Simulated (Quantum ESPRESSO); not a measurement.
**ZnCr2S4 (Kalininite): which magnetic order is lowest**

Wanted: the moments of ZnCr2S4 (Kalininite) and the energy of each order that was tried.

Calculated with Quantum ESPRESSO 7.5; PBE with U = 3.5 eV on Cr d (ortho-atomic projectors); plane waves with GBRV 1.5 PBE potentials, no spin-orbit coupling.

## 1. The starting structure

Symmetry: Fd-3m, No. 227, cubic system. The conventional cell has a = 9.986 Å, b = 9.986 Å, c = 9.986 Å, α = 90.00°, β = 90.00°, γ = 90.00°. Nearest to Zn lie 4 S at 2.32 Å. Nearest to Cr lie 6 S at 2.41 Å. Nearest to S lie 1 Zn at 2.32 Å and 3 Cr at 2.41 Å. Farther neighbours and most contacts between anions are not listed.

The cell comes from the Crystallography Open Database.

## 2. Run 1 (ferro ++++)

The signs are those of the starting moments on the seeded atoms, the atoms that are given a moment.

pw.in

```
&CONTROL
  calculation = 'scf'
  prefix = 'pwscf'
  outdir = './tmp'
  pseudo_dir = './pseudo'
  disk_io = 'nowf'
/
&SYSTEM
  ibrav = 0
  celldm(1) = 8
  nat = 14
  ntyp = 3
  ecutwfc = 40
  ecutrho = 280
  nbnd = 97
  occupations = 'smearing'
  smearing = 'fd'
  degauss = 0.00734986
  nspin = 2
  starting_magnetization(1) = 0
  starting_magnetization(2) = 0.2143
  starting_magnetization(3) = 0
/
&ELECTRONS
  conv_thr = 2.8d-08
  electron_maxstep = 150
  mixing_beta = 0.3
/
ATOMIC_SPECIES
Zn     65.3800 zn_pbe_v1.uspp.F.UPF
Cr     51.9961 cr_pbe_v1.5.uspp.F.UPF
S      32.0600 s_pbe_v1.4.uspp.F.UPF
CELL_PARAMETERS alat
   0.0000000000000    1.1794253175321    1.1794253175321
   1.1794253175321    0.0000000000000    1.1794253175321
   1.1794253175321    1.1794253175321    0.0000000000000
ATOMIC_POSITIONS crystal
Zn      0.0000000000    0.0000000000    0.0000000000
Zn      0.2500000000    0.2500000000    0.2500000000
Cr      0.6250000000    0.6250000000    0.6250000000
Cr      0.1250000000    0.6250000000    0.6250000000
Cr      0.6250000000    0.6250000000    0.1250000000
Cr      0.6250000000    0.1250000000    0.6250000000
S       0.3842000000    0.3842000000    0.3842000000
S       0.4026000000    0.8658000000    0.8658000000
S       0.3842000000    0.3842000000    0.8474000000
S       0.8658000000    0.4026000000    0.8658000000
S       0.8474000000    0.3842000000    0.3842000000
S       0.8658000000    0.8658000000    0.8658000000
S       0.3842000000    0.8474000000    0.3842000000
S       0.8658000000    0.8658000000    0.4026000000
K_POINTS automatic
4 4 4 0 0 0
HUBBARD {ortho-atomic}
U Cr-3d 3.5000
```

Run with:

```sh
$ OMP_NUM_THREADS=1 mpirun -n 2 pw.x -nk 2 -in pw.in > pw.out
```

What it wrote:

```text
Program PWSCF v.7.5 starts

     Message from routine setup:
     using ibrav=0 with symmetry is DISCOURAGED, use correct ibrav instead

     K-points division:     npool     =       2
     Subspace diagonalization in iterative solution of the eigenvalue problem:

     G-vector sticks info
     --------------------
     sticks:   dense  smooth     PW     G-vecs:    dense   smooth      PW
     Sum        3427    1957    559               133019    57313    8609

     Using Slab Decomposition

     bravais-lattice index     =            0
     lattice parameter (alat)  =       8.0000  a.u.
     unit-cell volume          =    1680.0078 (a.u.)^3
     number of atoms/cell      =           14
     number of atomic types    =            3
     number of electrons       =       144.00
     number of Kohn-Sham states=           97
     kinetic-energy cutoff     =      40.0000  Ry
     charge density cutoff     =     280.0000  Ry
     scf convergence threshold =      2.8E-08
     mixing beta               =       0.3000
     number of iterations used =            8  plain     mixing
     Exchange-correlation=  SLA  PW   PBX  PBC
                           (   1   4   3   4   0   0   0)
     Hubbard projectors: ortho-atomic
     Hubbard parameters of DFT+U (Dudarev formulation) in eV:
     U(Cr-3d) =  3.5000

     Internal variables: lda_plus_u =T, lda_plus_u_kind = 0

     Internal variables: orbital_resolved =F, hub_pot_fix =F, apply_U = F

     celldm(1)=   8.000000  celldm(2)=   0.000000  celldm(3)=   0.000000
     celldm(4)=   0.000000  celldm(5)=   0.000000  celldm(6)=   0.000000

     crystal axes: (cart. coord. in units of alat)
               a(1) = (   0.000000   1.179425   1.179425 )
               a(2) = (   1.179425   0.000000   1.179425 )
               a(3) = (   1.179425   1.179425   0.000000 )

     reciprocal axes: (cart. coord. in units 2 pi/alat)
               b(1) = ( -0.423935  0.423935  0.423935 )
               b(2) = (  0.423935 -0.423935  0.423935 )
               b(3) = (  0.423935  0.423935 -0.423935 )

     PseudoPot. # 1 for Zn read from file:
     zn_pbe_v1.uspp.F.UPF
     Pseudo is Ultrasoft, Zval = 20.0
     Generated by new atomic code, or converted to UPF format
     Using radial grid of  943 points,  6 beta functions with:
                l(1) =   0
                l(2) =   0
                l(3) =   1
                l(4) =   1
                l(5) =   2
                l(6) =   2
     Q(r) pseudized with  8 coefficients,  rinner =    1.100   1.100   1.100
                                                       1.100   1.100

     PseudoPot. # 2 for Cr read from file:
     cr_pbe_v1.5.uspp.F.UPF
     Pseudo is Ultrasoft + core correction, Zval = 14.0
     Generated by new atomic code, or converted to UPF format
     Using radial grid of  857 points,  6 beta functions with:
                l(1) =   0
                l(2) =   0
                l(3) =   1
                l(4) =   1
                l(5) =   2
                l(6) =   2
     Q(r) pseudized with  8 coefficients,  rinner =    0.950   0.950   0.950
                                                       0.950   0.950

     PseudoPot. # 3 for S  read from file:
     s_pbe_v1.4.uspp.F.UPF
     Pseudo is Ultrasoft + core correction, Zval =  6.0
     Generated by new atomic code, or converted to UPF format
     Using radial grid of  907 points,  6 beta functions with:
                l(1) =   0
                l(2) =   0
                l(3) =   1
                l(4) =   1
                l(5) =   2
                l(6) =   2
     Q(r) pseudized with  8 coefficients,  rinner =    1.300   1.300   1.300
                                                       1.300   1.300

     atomic species   valence    mass     pseudopotential
     Zn               20.00    65.38000     Zn( 1.00)
     Cr               14.00    51.99610     Cr( 1.00)
     S                 6.00    32.06000     S ( 1.00)

     Starting magnetic structure
     atomic species   magnetization
     Zn              0.000
     Cr              0.214
     S               0.000

     48 Sym. Ops., with inversion, found (24 have fractional translation)

   Cartesian axes

     site n.     atom                  positions (alat units)
         1        Zn     tau(   1) = (   0.0000000   0.0000000   0.0000000  )
         2        Zn     tau(   2) = (   0.5897127   0.5897127   0.5897127  )
         3        Cr     tau(   3) = (   1.4742816   1.4742816   1.4742816  )
         4        Cr     tau(   4) = (   1.4742816   0.8845690   0.8845690  )
         5        Cr     tau(   5) = (   0.8845690   0.8845690   1.4742816  )
         6        Cr     tau(   6) = (   0.8845690   1.4742816   0.8845690  )
         7        S      tau(   7) = (   0.9062704   0.9062704   0.9062704  )
         8        S      tau(   8) = (   2.0422929   1.4959831   1.4959831  )
         9        S      tau(   9) = (   1.4525802   1.4525802   0.9062704  )
        10        S      tau(  10) = (   1.4959831   2.0422929   1.4959831  )
        11        S      tau(  11) = (   0.9062704   1.4525802   1.4525802  )
        12        S      tau(  12) = (   2.0422929   2.0422929   2.0422929  )
        13        S      tau(  13) = (   1.4525802   0.9062704   1.4525802  )
        14        S      tau(  14) = (   1.4959831   1.4959831   2.0422929  )

     number of k points=     8  Fermi-Dirac smearing, width (Ry)=  0.0073
                       cart. coord. in units 2pi/alat
        k(    1) = (   0.0000000   0.0000000   0.0000000), wk =   0.0156250
        k(    2) = (   0.1059838   0.1059838  -0.1059838), wk =   0.1250000
        k(    3) = (  -0.2119676  -0.2119676   0.2119676), wk =   0.0625000
        k(    4) = (   0.2119676   0.0000000   0.0000000), wk =   0.0937500
        k(    5) = (  -0.1059838  -0.3179515   0.3179515), wk =   0.3750000
        k(    6) = (   0.0000000  -0.2119676   0.2119676), wk =   0.1875000
        k(    7) = (  -0.4239353   0.0000000   0.0000000), wk =   0.0468750
        k(    8) = (  -0.4239353   0.2119676   0.0000000), wk =   0.0937500

     Dense  grid:   133019 G-vectors     FFT dimensions: (  72,  72,  72)

     Smooth grid:    57313 G-vectors     FFT dimensions: (  60,  60,  60)

     Check: negative core charge=   -0.000003
     Generating pointlists ...
     new r_m :   0.2262 (alat units)  1.8094 (a.u.) for type    1
     new r_m :   0.2346 (alat units)  1.8772 (a.u.) for type    2
     new r_m :   0.2262 (alat units)  1.8094 (a.u.) for type    3

     Initial potential from superposition of free atoms

     starting charge     139.9994, renormalised to     144.0000

     negative rho (up, down):  3.602E-03 2.322E-03

     STARTING HUBBARD OCCUPATIONS:

     =================== HUBBARD OCCUPATIONS ===================
     ------------------------ ATOM    3 ------------------------
     Tr[ns(  3)] (up, down, total) =   3.40000  0.00000  3.40000
     Atomic magnetic moment for atom   3 =   3.40000
     [... lines left out ...]
     ------------------------ ATOM    4 ------------------------
     Tr[ns(  4)] (up, down, total) =   3.40000  0.00000  3.40000
     Atomic magnetic moment for atom   4 =   3.40000
     [... lines left out ...]
     ------------------------ ATOM    5 ------------------------
     Tr[ns(  5)] (up, down, total) =   3.40000  0.00000  3.40000
     Atomic magnetic moment for atom   5 =   3.40000
     [... lines left out ...]
     ------------------------ ATOM    6 ------------------------
     Tr[ns(  6)] (up, down, total) =   3.40000  0.00000  3.40000
     Atomic magnetic moment for atom   6 =   3.40000
     [... lines left out ...]
     Number of occupied Hubbard levels =   13.6000

     Atomic wfc used for Hubbard projectors are orthogonalized

     Starting wfcs are   98 randomized atomic wfcs

     Self-consistent Calculation

     iteration #  1     ecut=    40.00 Ry     beta= 0.30
     Davidson diagonalization with overlap
     ethr =  1.00E-02,  avg # of iterations =  7.5

     =================== HUBBARD OCCUPATIONS ===================
     ------------------------ ATOM    3 ------------------------
     Tr[ns(  3)] (up, down, total) =   4.89710  3.10459  8.00169
     Atomic magnetic moment for atom   3 =   1.79251
     [... lines left out ...]
     ------------------------ ATOM    4 ------------------------
     Tr[ns(  4)] (up, down, total) =   4.89710  3.10459  8.00169
     Atomic magnetic moment for atom   4 =   1.79251
     [... lines left out ...]
     ------------------------ ATOM    5 ------------------------
     Tr[ns(  5)] (up, down, total) =   4.89710  3.10459  8.00169
     Atomic magnetic moment for atom   5 =   1.79251
     [... lines left out ...]
     ------------------------ ATOM    6 ------------------------
     Tr[ns(  6)] (up, down, total) =   4.89710  3.10459  8.00169
     Atomic magnetic moment for atom   6 =   1.79251
     [... lines left out ...]
     Number of occupied Hubbard levels =   32.0068

     negative rho (up, down):  1.013E-03 2.037E-03

     total energy              =   -1709.72471496 Ry
     estimated scf accuracy    <     245.61187646 Ry

     total magnetization       =     8.00 Bohr mag/cell
     absolute magnetization    =     8.82 Bohr mag/cell

     iteration #  2     ecut=    40.00 Ry     beta= 0.30
     Davidson diagonalization with overlap
     ethr =  1.00E-02,  avg # of iterations =  4.1

     negative rho (up, down):  1.903E-03 2.757E-03

     total energy              =   -1811.87425090 Ry
     estimated scf accuracy    <     267.04659385 Ry

     total magnetization       =     0.95 Bohr mag/cell
     absolute magnetization    =     1.10 Bohr mag/cell

     iteration #  3     ecut=    40.00 Ry     beta= 0.30
     Davidson diagonalization with overlap
     ethr =  1.00E-02,  avg # of iterations =  5.9

     negative rho (up, down):  2.100E-03 3.465E-03

     total energy              =   -1818.16804407 Ry
     estimated scf accuracy    <      42.30495735 Ry

     total magnetization       =     5.42 Bohr mag/cell
     absolute magnetization    =     6.58 Bohr mag/cell

     [... further iterations left out ...]

     iteration # 15     ecut=    40.00 Ry     beta= 0.30
     Davidson diagonalization with overlap
     ethr =  2.10E-08,  avg # of iterations =  2.0

     negative rho (up, down):  0.000E+00 1.478E-02

     total energy              =   -1818.10849760 Ry
     estimated scf accuracy    <       0.00000347 Ry

     total magnetization       =    12.00 Bohr mag/cell
     absolute magnetization    =    14.74 Bohr mag/cell

     iteration # 16     ecut=    40.00 Ry     beta= 0.30
     Davidson diagonalization with overlap
     ethr =  2.41E-09,  avg # of iterations =  3.8

     negative rho (up, down):  0.000E+00 1.477E-02

     total energy              =   -1818.10850025 Ry
     estimated scf accuracy    <       0.00000046 Ry

     total magnetization       =    12.00 Bohr mag/cell
     absolute magnetization    =    14.73 Bohr mag/cell

     iteration # 17     ecut=    40.00 Ry     beta= 0.30
     Davidson diagonalization with overlap
     ethr =  3.21E-10,  avg # of iterations =  4.6

     negative rho (up, down):  0.000E+00 1.477E-02

     total energy              =   -1818.10850072 Ry
     estimated scf accuracy    <       0.00000006 Ry

     total magnetization       =    12.00 Bohr mag/cell
     absolute magnetization    =    14.73 Bohr mag/cell

     iteration # 18     ecut=    40.00 Ry     beta= 0.30
     Davidson diagonalization with overlap
     ethr =  4.46E-11,  avg # of iterations =  3.8

     negative rho (up, down):  0.000E+00 1.477E-02

     Magnetic moment per site  (integrated on atomic sphere of radius R)
     atom   1 (R=0.226)  charge= 18.1007  magn=  0.0028
     atom   2 (R=0.226)  charge= 18.1007  magn=  0.0028
     atom   3 (R=0.235)  charge= 11.8672  magn=  2.9319
     atom   4 (R=0.235)  charge= 11.8672  magn=  2.9319
     atom   5 (R=0.235)  charge= 11.8672  magn=  2.9319
     atom   6 (R=0.235)  charge= 11.8672  magn=  2.9319
     atom   7 (R=0.226)  charge=  3.9276  magn= -0.1203
     atom   8 (R=0.226)  charge=  3.9276  magn= -0.1203
     atom   9 (R=0.226)  charge=  3.9276  magn= -0.1203
     atom  10 (R=0.226)  charge=  3.9276  magn= -0.1203
     atom  11 (R=0.226)  charge=  3.9276  magn= -0.1203
     atom  12 (R=0.226)  charge=  3.9276  magn= -0.1203
     atom  13 (R=0.226)  charge=  3.9276  magn= -0.1203
     atom  14 (R=0.226)  charge=  3.9276  magn= -0.1203

     End of self-consistent calculation

     =================== HUBBARD OCCUPATIONS ===================
     ------------------------ ATOM    3 ------------------------
     Tr[ns(  3)] (up, down, total) =   3.83692  0.52789  4.36481
     Atomic magnetic moment for atom   3 =   3.30903
     [... lines left out ...]
     ------------------------ ATOM    4 ------------------------
     Tr[ns(  4)] (up, down, total) =   3.83692  0.52789  4.36481
     Atomic magnetic moment for atom   4 =   3.30903
     [... lines left out ...]
     ------------------------ ATOM    5 ------------------------
     Tr[ns(  5)] (up, down, total) =   3.83692  0.52789  4.36481
     Atomic magnetic moment for atom   5 =   3.30903
     [... lines left out ...]
     ------------------------ ATOM    6 ------------------------
     Tr[ns(  6)] (up, down, total) =   3.83692  0.52789  4.36481
     Atomic magnetic moment for atom   6 =   3.30903
     [... lines left out ...]
     Number of occupied Hubbard levels =   17.4592

     [... lines left out ...]
     the Fermi energy is     9.0496 ev

!    total energy              =   -1818.10850101 Ry
     estimated scf accuracy    <          6.9E-09 Ry
     smearing contrib. (-TS)   =      -0.00009756 Ry
     internal energy E=F+TS    =   -1818.10840345 Ry

     The total energy is F=E-TS. E is the sum of the following terms:
     one-electron contribution =   -1350.54492541 Ry
     hartree contribution      =     724.25650623 Ry
     xc contribution           =    -242.66609027 Ry
     ewald contribution        =    -949.66606547 Ry
     Hubbard energy            =       0.51217147 Ry

     total magnetization       =    12.00 Bohr mag/cell
     absolute magnetization    =    14.73 Bohr mag/cell

     convergence has been achieved in  18 iterations

=------------------------------------------------------------------------------=
   JOB DONE.
=------------------------------------------------------------------------------=
```

Elapsed: 6 min, on 2 MPI ranks of Arm Neoverse V2, shared host; peak memory 0.94 GiB; 12 min of CPU time.

Spin moment in the atom's sphere by atom:

```
atom  spin moment in the atom's sphere (μB)
 Zn1                                   0.00
 Zn2                                   0.00
 Cr3                                   2.93
 Cr4                                   2.93
 Cr5                                   2.93
 Cr6                                   2.93
  S7                                  -0.12
  S8                                  -0.12
  S9                                  -0.12
 S10                                  -0.12
 S11                                  -0.12
 S12                                  -0.12
 S13                                  -0.12
 S14                                  -0.12
```

This step gave:

```yaml
smearing_term_ts: 0.001327 eV
magnetization: 12 μB
absolute_magnetization: 14.73 μB
final_state: ferromagnetic
```

Spin density in the ac plane at fractional y = 0.384, with atoms of S within 0.2 Å of it.

Ten even steps from '0' (-0.051 e/Å³) to '9' (0.035 e/Å³), each cell a mean:
```
45554455445554201103
45654244324555302200
35665221213566522121
36776411211577753221
36798630001478875200
35799864223579987532
45689876555568987654
55667766667666777655
55555545578865545555
55554211357875311345
55554211025765201124
55555432103565202234
56665553211566401145
66666665311467631245
66666665422578864224
56666665544579986544
55666666555568997655
55666666555566777665
55556666555555566555
55555665555554333344
```
Columns run along a (7.1 Å), rows up along c (7.1 Å). Atoms in or near the plane, at fractional coordinates: S at (0.38, 0.38), S at (0.38, 0.85), S at (0.87, 0.87), S at (0.85, 0.38).

Valence density in the ac plane at fractional y = 0.384, with atoms of S within 0.2 Å of it. It is the smooth field of the valence electrons, not physical close to the nuclei.

Ten even steps from '0' (0.0 e/Å³) to '9' (1.1 e/Å³), each cell a mean:
```
00013799620001489973
20013887862001387787
51002788895100278879
72101598788310148879
63100259998410014788
32100124675310001234
10000011232210000011
00001111111111111000
00002333110012343100
00013687420012588520
00013898952113798962
20013887794112697886
41112698787311498879
52222379898311259889
43355336886310125787
22269522333210001233
11136521111000000011
00012321000000111000
00012321000000232100
00012454200001367520
```
Columns run along a (7.1 Å), rows up along c (7.1 Å). Atoms in or near the plane, at fractional coordinates: S at (0.38, 0.38), S at (0.38, 0.85), S at (0.87, 0.87), S at (0.85, 0.38).

(Continued in part 2 of 3.)

[Logs and program files are shortened in this print: banners, set-up blocks, solver, clock and traceback lines can be left out without a mark of their own.]

[Logs are printed without paths, hosts, clocks, repeated set-up lines and the standing remarks that a program may print on its own settings, such as how far it seeks lower states.]

[Hosts, paths, dates, database ids (printed as entryN), source tags and the programs' standing remarks are cut or masked in the printed files.]

[Where a cell is said to come from a database of computed structures, the database is the Materials Project.]
